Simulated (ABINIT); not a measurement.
## Iridium: heat capacity C_V against temperature, fitted and tested on a withheld row

The database entry behind the starting cell differs from later determinations by our own check (0.1 to 0.3 % short, probably kX units), so it need not match the best structure at ambient conditions.

System: Iridium, 1 Ir in the cell, space group Fm-3m. Cell as run: a = 2.735, b = 2.735, c = 2.735 Å, angles 60.0, 60.0, 60.0°, 1 atoms. From the study “Iridium (Fm-3m): phonons and their coupling to the electrons”.

Method: DFT PBE, scalar-relativistic, plane waves, PseudoDojo norm-conserving pseudopotentials (ABINIT 10.8.3). Settings shared by all rows: cutoff 30 Ha, 12×12×12 k-mesh, nonlocal form Legendre, Gaussian occupations, smearing width 0.01 Ha, 4×4×4 q-mesh, DOS mesh 20×20×20. The base run prints -0.87 GPa, mostly the error of a finite basis; the relaxation, with a smoothed and higher cutoff, had brought the cell to rest. These are harmonic frequencies at zero temperature: anharmonic shifts and linewidths and thermal expansion are left out. Spin-orbit coupling is left out, which can matter for the heavy elements here.

Harmonic thermodynamic functions per atom, summed over the density of states scaled to three modes an atom; melting is ignored.

The table, with one value held back:

| temperature (K) | heat capacity C_V (J/mol-atom/K) |
| --- | --- |
| 0 | 0.00 |
| 50 | 7.57 |
| 100 | 17.57 |
| 200 | 22.75 |
| 300 | 23.93 |
| 400 | ? |
| 500 | 24.57 |
| 600 | 24.68 |
| 700 | 24.75 |
| 800 | 24.80 |
| 900 | 24.83 |
| 1000 | 24.85 |

Q: Fit the rows given and predict the heat capacity C_V at temperature = 400 K.

**Law.** At high temperature the harmonic heat capacity approaches 3R as C_V = 3R (1 − Θ²/20T² + b/T⁴), a parabola in 1/T², with Θ the second-moment Debye temperature. Only rows above 0.85 × 3R are used. In symbols, C_V = c0 + c1 w + c2 w², w = 10⁴/T², with heat capacity C_V in J/mol-atom/K.

**Fit.** Least squares on 8 rows gives c0 = 24.9436, c1 = -9.4253 and c2 = 2.6067.

| temperature (K) | w | computed | fit | computed − fit |
| --- | --- | --- | --- | --- |
| 200 | 0.25 | 22.75 | 22.750 | 0.000 |
| 300 | 0.11111 | 23.93 | 23.929 | 0.001 |
| 500 | 0.04 | 24.57 | 24.571 | -0.001 |
| 600 | 0.027778 | 24.68 | 24.684 | -0.004 |
| 700 | 0.020408 | 24.75 | 24.752 | -0.002 |
| 800 | 0.015625 | 24.80 | 24.797 | 0.003 |
| 900 | 0.012346 | 24.83 | 24.828 | 0.002 |
| 1000 | 0.01 | 24.85 | 24.850 | 0.000 |

The intercept, 24.94, stands against 3R = 24.94 J/(mol K). From the linear term, Θ = √(−20 × 10⁴ c1 / c0) = 275 K.

**Prediction.** At temperature = 400 K, w = 0.0625, so the law predicts 24.365 J/mol-atom/K. The computed value is 24.37 J/mol-atom/K, within one unit of its last digit of the prediction. The row lies between fitted rows, so this is an interpolation. The miss is of the size of the rounding of the printed values.

Wall times in the study that this comes from, which may hold more runs than are used here (ABINIT, PBE, Ir, 1 atom, k-mesh 12×12×12, cutoff 30 Ha), on shared hosts:

| run | q-mesh | hardware | wall time |
| --- | --- | --- | --- |
| single point | – | 8 MPI ranks of AMD EPYC 7B13 (Zen 3) | 6.2 s |
| phonons by linear response | 4×4×4 | 8 MPI ranks of AMD EPYC 7B13 (Zen 3) | 20 min |
| phonon density of states | 4×4×4 | 1 thread of AMD EPYC 7B13 (Zen 3) | 0.85 s |

Each time is that of one step. Some steps read the files of earlier runs, which need not all be listed here.

[Hosts, paths, dates, database ids (printed as entryN), source tags and the programs' standing remarks are cut or masked in the printed files.]
